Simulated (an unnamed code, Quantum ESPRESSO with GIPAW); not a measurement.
# C_Q, η_Q and the second-order shift of 17O in LiH3O2

A plane-wave PAW calculation (PBEsol, the unnamed code) gives this electric field gradient, in 10²¹ V/m² and Cartesian axes, at one O site of LiH3O2 (atom 3; water; 4 neighbours; site symmetry 2):

```
      4.3031        0.0000        8.9480
      0.0000        0.8843        0.0000
      8.9480        0.0000       -5.1874
```

17O has spin 5/2, Q = -0.02558 barn and |γ|/2π = 5.7742 MHz/T. The cell is the C2/m form of a database entry, atoms relaxed, static and at 0 K. The PAW files were made for PBE.

**Task.** Find C_Q, η_Q and ν_Q, and the shift and width of the central transition under fast MAS at 18.8 T and 20 T.

1. The tensor is symmetric and traceless. Its eigenvalues, ordered by size, are V_xx = 0.8843, V_yy = 9.6862 and V_zz = -10.5705.

2. η_Q = (V_xx − V_yy)/V_zz = 0.833.

3. C_Q = eQV_zz/h. One unit of 10²¹ V/m² with one barn gives 24.18 MHz, so C_Q = 24.18 × −0.02558 × −10.5705 = 6.538 MHz. A spectrum shows its size, not its sign.

4. ν_Q = 3C_Q/[2I(2I−1)] = 0.981 MHz in size, and P_Q = |C_Q|√(1 + η²/3) = 7.254 MHz.

5. The resonances lie at ν0 = 108.56 and 115.48 MHz, so ν_Q/ν0 is 0.009 at most and second order holds. The centre of gravity moves by δ_Q = −(3/40)(P_Q/ν0)² F × 10⁶ ppm, with F = [I(I+1) − 3/4]/[I²(2I−1)²] = 0.08: -26.8 ppm at 18.8 T and -23.7 ppm at 20 T.

6. Summing the second-order term over orientations gives a full width of 60.5 ppm (6.6 kHz) and 53.4 ppm (6.2 kHz). In ppm both fall as 1/B²: (18.8/20)² = 0.884. The spinning rate must pass the static width for this shape to show cleanly.

Run time: 2.1 s on 4 threads of Arm Neoverse V2, shared host (unnamed code, SCF and fields at the nuclei, PBEsol, LiH3O2, 12 atoms, k-mesh 4×4×6, cutoff 420 eV).

[Banner, clock, file and message-heading lines were taken out of the pw.x and gipaw.x logs.]

[Logs are printed without paths, hosts, clocks, repeated set-up lines and the standing remarks that a program may print on its own settings, such as how far it seeks lower states.]

[Hosts, paths, dates, database ids (printed as entryN), source tags and the programs' standing remarks are cut or masked in the printed files.]

[This study's Quantum ESPRESSO runs used a patched development version (8.0dev).]
